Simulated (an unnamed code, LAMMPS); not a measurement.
# Glassy 45P2O5-55ZnO (mol %) (85 atoms): where an added charge goes

Does an extra electron or hole in glassy 45P2O5-55ZnO (mol %) (85 atoms) stay spread out, or do the atoms trap it?

Program: the unnamed code. Level of theory: Kohn-Sham DFT, PBE, PAW (set soft_1), plane waves. Results are calculated unless marked as measured.

## Step 1: The starting structure

The cell holds 85 atoms: 18 P, 11 Zn and 56 O. Its edges and angles: a = 10.556 Å, b = 10.556 Å, c = 10.556 Å, α = 90.0°, β = 90.0°, γ = 90.0°. 85 atoms (18 P, 11 Zn, 56 O) placed at random at 3.06 g/cm³, melted at 4000 K for 10 ps at fixed volume with the Morse and Coulomb pair potential with partial charges (Pedone, Malavasi, Menziani, Cormack and Segre, J. Phys. Chem. B 110, 11780 (2006)). Quenched from 4000 K to 300 K at 500 K/ps and fixed volume, held 10 ps at zero pressure, then minimised at fixed cell.

What the set-up can't give: The quench rate of 500 K/ps far exceeds what a furnace or splat quench reaches, so expect more defects and frozen-in strain than in a real sample. The network of bonds at the start is that of the classical potential that made the cell, and needn't be the one that DFT or experiment would give. Only the Γ point is sampled, in a cell whose shortest periodic width is 11 Å.

## Step 2: Single point at the start

The forces at the start show how far the geometry lies from a minimum of this functional.

Input file input.yaml:

```yaml
crystal:
  lattice:
    - [10.5564, 0.0, 0.0]
    - [0.0, 10.5564, 0.0]
    - [0.0, 0.0, 10.5564]
  atoms:
    - { symbol: P, position: [0.7373, 0.03783, 0.86867] }
    - { symbol: P, position: [0.70147, 0.87884, 0.34573] }
    - { symbol: P, position: [0.17997, 0.09679, 0.94094] }
    - { symbol: P, position: [0.65117, 0.24603, 0.2473] }
    - { symbol: P, position: [0.38736, 0.14636, 0.33458] }
    - { symbol: P, position: [0.17792, 0.43806, 0.80492] }
    - { symbol: P, position: [0.20759, 0.7269, 0.85433] }
    - { symbol: P, position: [0.74955, 0.62803, 0.91562] }
    - { symbol: P, position: [0.86576, 0.95554, 0.11313] }
    - { symbol: P, position: [0.33581, 0.88231, 0.22993] }
    - { symbol: P, position: [0.81993, 0.95101, 0.60136] }
    - { symbol: P, position: [0.03846, 0.18173, 0.1771] }
    - { symbol: P, position: [0.36219, 0.09352, 0.60947] }
    - { symbol: P, position: [0.95344, 0.45822, 0.51591] }
    - { symbol: P, position: [0.41517, 0.67164, 0.40626] }
    - { symbol: P, position: [0.54046, 0.3109, 0.69269] }
    - { symbol: P, position: [0.33765, 0.41653, 0.04502] }
    - { symbol: P, position: [0.09015, 0.76879, 0.11762] }
    - { symbol: Zn, position: [0.07489, 0.47445, 0.23355] }
    - { symbol: Zn, position: [0.43526, 0.93768, 0.86386] }
    - { symbol: Zn, position: [0.52025, 0.66787, 0.1089] }
    - { symbol: Zn, position: [0.05178, 0.17084, 0.64696] }
    - { symbol: Zn, position: [0.8755, 0.33921, 0.88543] }
    - { symbol: Zn, position: [0.80434, 0.22461, 0.5159] }
    - { symbol: Zn, position: [0.23987, 0.4085, 0.4726] }
    - { symbol: Zn, position: [0.53328, 0.62837, 0.68135] }
    - { symbol: Zn, position: [0.5197, 0.18838, 0.98387] }
    - { symbol: Zn, position: [0.9631, 0.70625, 0.71721] }
    - { symbol: Zn, position: [0.69918, 0.55314, 0.32975] }
    - { symbol: O, position: [0.80488, 0.16348, 0.86498] }
    - { symbol: O, position: [0.98941, 0.31395, 0.17886] }
    - { symbol: O, position: [0.65094, 0.3881, 0.25081] }
    - { symbol: O, position: [0.96875, 0.8523, 0.11487] }
    - { symbol: O, position: [0.13789, 0.16706, 0.06658] }
    - { symbol: O, position: [0.88654, 0.82858, 0.61111] }
    - { symbol: O, position: [0.7309, 0.74018, 0.3485] }
    - { symbol: O, position: [0.31933, 0.57197, 0.43916] }
    - { symbol: O, position: [0.89868, 0.06878, 0.58353] }
    - { symbol: O, position: [0.20529, 0.58363, 0.81524] }
    - { symbol: O, position: [0.40704, 0.29816, 0.08313] }
    - { symbol: O, position: [0.56839, 0.91539, 0.31704] }
    - { symbol: O, position: [0.69288, 0.6803, 0.0381] }
    - { symbol: O, position: [0.43121, 0.21839, 0.64946] }
    - { symbol: O, position: [0.2094, 0.39279, 0.67385] }
    - { symbol: O, position: [0.22147, 0.10521, 0.60968] }
    - { symbol: O, position: [0.34384, 0.02838, 0.25417] }
    - { symbol: O, position: [0.8748, 0.69332, 0.88398] }
    - { symbol: O, position: [0.51323, 0.44603, 0.65705] }
    - { symbol: O, position: [0.39956, 0.08423, 0.46769] }
    - { symbol: O, position: [0.5471, 0.29388, 0.83391] }
    - { symbol: O, position: [0.80163, 0.96522, 0.98262] }
    - { symbol: O, position: [0.23034, 0.44709, 0.13424] }
    - { symbol: O, position: [0.5209, 0.19174, 0.29721] }
    - { symbol: O, position: [0.73885, 0.93777, 0.47756] }
    - { symbol: O, position: [0.12167, 0.7893, 0.76151] }
    - { symbol: O, position: [0.77358, 0.48672, 0.92093] }
    - { symbol: O, position: [0.34988, 0.79272, 0.34618] }
    - { symbol: O, position: [0.04594, 0.41193, 0.8516] }
    - { symbol: O, position: [0.05581, 0.65422, 0.19353] }
    - { symbol: O, position: [0.08727, 0.12682, 0.29671] }
    - { symbol: O, position: [0.93525, 0.08261, 0.13298] }
    - { symbol: O, position: [0.59767, 0.03242, 0.89763] }
    - { symbol: O, position: [0.94828, 0.32536, 0.57599] }
    - { symbol: O, position: [0.66379, 0.18662, 0.11748] }
    - { symbol: O, position: [0.10738, 0.15586, 0.83402] }
    - { symbol: O, position: [0.74867, 0.1963, 0.34136] }
    - { symbol: O, position: [0.41718, 0.83536, 0.12316] }
    - { symbol: O, position: [0.6556, 0.25909, 0.62317] }
    - { symbol: O, position: [0.33961, 0.77819, 0.85591] }
    - { symbol: O, position: [0.06192, 0.45352, 0.42032] }
    - { symbol: O, position: [0.42026, 0.53211, 0.03073] }
    - { symbol: O, position: [0.27163, 0.39122, 0.91159] }
    - { symbol: O, position: [0.13429, 0.9644, 0.96604] }
    - { symbol: O, position: [0.49958, 0.62622, 0.29832] }
    - { symbol: O, position: [0.3222, 0.09021, 0.92539] }
    - { symbol: O, position: [0.65746, 0.65984, 0.80872] }
    - { symbol: O, position: [0.8278, 0.47958, 0.44924] }
    - { symbol: O, position: [0.197, 0.84551, 0.1872] }
    - { symbol: O, position: [0.75602, 0.97614, 0.73441] }
    - { symbol: O, position: [0.78286, 0.93086, 0.23061] }
    - { symbol: O, position: [0.14917, 0.72309, 0.99131] }
    - { symbol: O, position: [0.97602, 0.55497, 0.61813] }
    - { symbol: O, position: [0.31139, 0.26346, 0.36259] }
    - { symbol: O, position: [0.49079, 0.70672, 0.52211] }
    - { symbol: O, position: [0.4179, 0.98882, 0.68571] }
kpoints:
  mp_grid: { grid: [1, 1, 1] }
hamiltonian:
  xc: pbe
  pseudopotentials: { kind: paw, paw: { folder: soft_1 } }
scf:
  occupations: { method: fermi_dirac, width: 0.05 }
output:
  forces: true
```

Launch:

```bash
dft run input.yaml --threads 4 --pin off --max-ram 8192MiB --backend cpu --events-out ev --progress --plain --runs-dir out
```

Numbers of over 12 decimals in the logs are rounded to 6 here.

The program printed:

```text
Engine: dft, aarch64-unknown-linux-gnu
Pseudopotentials: kind: paw
Pseudopotential: P, paw, valence charge 5, recommended cutoff 420 eV (normal), soft_1/P.paw
Pseudopotential: Zn, paw, valence charge 12, recommended cutoff 420 eV (normal), soft_1/Zn.paw
Pseudopotential: O, paw, valence charge 6, recommended cutoff 420 eV (normal), soft_1/O.paw
Functional definition: PBE
  parameter kappa = 0.804
  parameter beta = 0.066725
  exchange = pbe_x(kappa = kappa, mu = beta*pi^2/3)
  correlation = pbe_c(beta = beta)
Crystal: 85 atoms, lattice volume = 1176.380 Å³
Basis set: ecut = 420 eV, 22983 PW (Γ), exchange–correlation on 144×144×144 points (8 copies of the dense FFT grid, shifted against one another)
Bands: 364, of which v1, the nominal top of the filled ones, is band 279 counted from 1 (278 counted from 0)
Symmetry: 1 space group operations
Space group: P1 (ITA 1), of the structure as read, at distance tolerance 1.1e-4 Å
k-points: 1
Non-local potential: P, projectors of the file, l = 0: 2, l = 1: 2, l = 2: 1
Non-local potential: Zn, projectors of the file, l = 0: 2, l = 1: 2, l = 2: 3, l = 3: 1
Non-local potential: O, projectors of the file, l = 0: 2, l = 1: 2, l = 2: 1
PAW form: soft (Blöchl's): semilocal exchange-correlation on the pseudo side does not see the compensation charge
PAW one-centre angular grid: P, 110 points (default); XC on 64 Gauss nodes
PAW one-centre angular grid: Zn, 590 points (default); XC on 64 Gauss nodes
PAW one-centre angular grid: O, 110 points (default); XC on 64 Gauss nodes
Initial density: superposition of atomic densities (chi_scale 0.1, normalization cell, long waves 28 % of neutral atoms (reshape's long-wave potential 1.28 eV rms, cloud 1.88 Å wide))
Initial wavefunctions: pseudopotential atomic-orbital guess
Functional: x = pbe(κ = 0.804, μ = 0.219515), c = pbe(β = 0.066725)
SCF iter   1: F=—  HF=-81957.058530 eV  |F-HF|=—  |Δ(HF+E_count)|=         —  Δρ=1.27e-1  dr2=1.70e2  ethr=3.10e-3  ⟨swp⟩=6.0  Hψ=1732  notcnv=0  defer=72
preconditioner: auto → Resta (q_TF=auto, 2.409 Å⁻¹)  ε∞=3.3  [insulator: Δε(μ)=2.001 eV  Ē_g=16.866 eV  σ=0.050 eV  W_gap=1.00  n_scr=256 (ndim 8)  ℏωp=25.6 eV  f_vac=0.130  D(μ)=0.00/eV (n_scr^D=0)  ε∞_Penn≈3.3]
SCF iter   2: F=—  HF=-81908.404263 eV  |F-HF|=—  |Δ(HF+E_count)|=    4.87e1  Δρ=3.87e-2  dr2=1.61e1  ethr=3.10e-3  ⟨swp⟩=4.0  Hψ=710  notcnv=0  defer=79
SCF iter   3: F=—  HF=-81903.577802 eV  |F-HF|=—  |Δ(HF+E_count)|=    4.83e0  Δρ=1.99e-2  dr2=4.74e0  ethr=2.89e-3  ⟨swp⟩=4.0  Hψ=586  notcnv=0  defer=37
automatic band count: iteration 3 solves 323 bands in place of 364: the levels show a gap, and the empty bands left out lie too high to hold charge; the band table lists the bands solved (type scf.n_extra_bands for more)
SCF iter   4: F=—  HF=-81902.876572 eV  |F-HF|=—  |Δ(HF+E_count)|=   7.01e-1  Δρ=1.10e-2  dr2=8.68e-1  ethr=8.49e-4  ⟨swp⟩=8.0  Hψ=526  notcnv=0  defer=37
SCF iter   5: F=—  HF=-81902.731871 eV  |F-HF|=—  |Δ(HF+E_count)|=   1.45e-1  Δρ=3.07e-3  dr2=1.02e-1  ethr=1.56e-4  ⟨swp⟩=7.0  Hψ=734  notcnv=0  defer=35
SCF iter   6: F=—  HF=-81902.749616 eV  |F-HF|=—  |Δ(HF+E_count)|=   1.77e-2  Δρ=1.99e-3  dr2=3.67e-2  ethr=1.82e-5  ⟨swp⟩=2.0  Hψ=576  notcnv=0  defer=35
SCF iter   7: F=—  HF=-81902.742984 eV  |F-HF|=—  |Δ(HF+E_count)|=   6.63e-3  Δρ=6.09e-4  dr2=3.57e-3  ethr=6.58e-6  ⟨swp⟩=3.0  Hψ=575  notcnv=0  defer=35
SCF iter   8: F=—  HF=-81902.744861 eV  |F-HF|=—  |Δ(HF+E_count)|=   1.88e-3  Δρ=3.22e-4  dr2=9.03e-4  ethr=6.40e-7  ⟨swp⟩=3.0  Hψ=643  notcnv=0  defer=35
SCF iter   9: F=—  HF=-81902.744844 eV  |F-HF|=—  |Δ(HF+E_count)|=   1.72e-5  Δρ=1.61e-4  dr2=1.84e-4  ethr=1.62e-7  ⟨swp⟩=3.0  Hψ=554  notcnv=0  defer=35
SCF iter  10: F=—  HF=-81902.744800 eV  |F-HF|=—  |Δ(HF+E_count)|=   4.43e-5  Δρ=4.38e-5  dr2=2.11e-5  ethr=3.30e-8  ⟨swp⟩=3.0  Hψ=554  notcnv=0  defer=35
SCF iter  11: F=—  HF=-81902.746821 eV  |F-HF|=—  |Δ(HF+E_count)|=   2.02e-3  Δρ=2.43e-5  dr2=6.13e-6  ethr=3.78e-9  ⟨swp⟩=3.0  Hψ=693  notcnv=0  defer=35
SCF iter  12: F=—  HF=-81902.746820 eV  |F-HF|=—  |Δ(HF+E_count)|=   7.49e-7  Δρ=9.37e-6  dr2=1.17e-6  ethr=1.10e-9  ⟨swp⟩=2.0  Hψ=522  notcnv=0  defer=35
SCF iter  13: F=—  HF=-81902.746820 eV  |F-HF|=—  |Δ(HF+E_count)|=   4.28e-7  Δρ=6.21e-6  dr2=3.18e-7  ethr=2.09e-10  ⟨swp⟩=3.0  Hψ=673  notcnv=0  defer=35
SCF iter  14: F=-81902.746820 eV  HF=-81902.746820 eV  |F-HF|=4.82e-8  |Δ(HF+E_count)|=   1.72e-7  Δρ=2.64e-6  dr2=6.02e-8  ethr=1.79e-11  ⟨swp⟩=5.0  Hψ=1229  notcnv=0
SCF 1 converged in 14 iterations: F = -81902.746820 eV  dr2 = 6.02e-8
  greatest PAW one-centre occupation: 0.992 electrons in one spin orbital (limit 2), on the Zn atom at site 28 (counted from 0), in its partial waves of l = 2
SCF converged after 14 iterations
Free energy (F): -81902.746820 eV
Harris-Foulkes:  -81902.746820 eV  (|F-HF|=4.82e-8)
Internal energy: -81902.746819 eV  (E = F + TS)
E sigma→0 (E₀):  -81902.746820 eV
Entropy (-TS):   -0.000000 eV (-0.000 meV/atom)
Fermi energy:    4.793821 eV
--- Per-component energies (eV) ---
  E_band       = -2357.527294
  E_kinetic    = 12555.854082
  E_local      = -56999.061678  (includes V_loc(G=0)·N_el)
  E_nonlocal   = 12568.148983
  E_hartree    = 21802.712574
  E_xc         = -6196.024468
  E_vxc        = -6789.890866  (∫ρ·V_xc dr)
  E_paw        = -40111.993534  (= ΣΔE_a)
  E_vpaw       = -7298.018435  (= ΣTr[D̂ρ^β])
  E_aug_tail   = 0.041652  (compensation charges beyond the density's cutoff)
  E_ewald      = -25522.424432
  E_smearing   = -0.000000  (= −TS)
  E_closure    = 0.000000  (closes the sum)
  Σ components = -81902.746820   (vs F -81902.746820, Δ=0.00e0)
--- Forces (eV/Å), atoms counted from 1 ---
  atom   1  P      0.46060064     3.39973457    -1.00659551
  atom   2  P     -4.14002698    -2.67555161    -0.16366978
  atom   3  P     -1.73488018    -3.27424775    -0.44982517
  atom   4  P      2.37337923     0.71953846    -0.03126025
  atom   5  P      0.41741024     3.34691735     2.69268254
  atom   6  P     -0.45863174    -1.08823528     0.91434388
  atom   7  P     -0.16140014     1.06790648    -1.83088802
  atom   8  P      0.55559829    -0.35032578    -1.16445635
  atom   9  P      1.52505458     2.36968365     1.21180704
  atom  10  P      1.36048906    -2.80907267    -1.68167614
  atom  11  P      2.44019437    -1.48556718    -0.19659253
  atom  12  P      2.99456009    -0.20211516     1.90052410
  atom  13  P     -0.67456751     0.84723502     1.83393964
  atom  14  P     -1.62823380     2.00573711     0.86786391
[...]
atom  84  O      0.56844776     0.92699169     1.21178877
  atom  85  O      0.58830156    -1.05851671    -0.30994957
  max |Σ_I F_I| component: 5.31e-5 eV/Å
```

Wall time 18 s (4 threads of Arm Neoverse V1, shared host); peak memory 1.4 GiB.

The r.m.s. force at the start is 1.2 eV/Å.

(Continued in part 2 of 5.)

[Logs are printed without paths, hosts, clocks, repeated set-up lines and the standing remarks that a program may print on its own settings, such as how far it seeks lower states.]

[Hosts, paths, dates, database ids (printed as entryN), source tags and the programs' standing remarks are cut or masked in the printed files.]
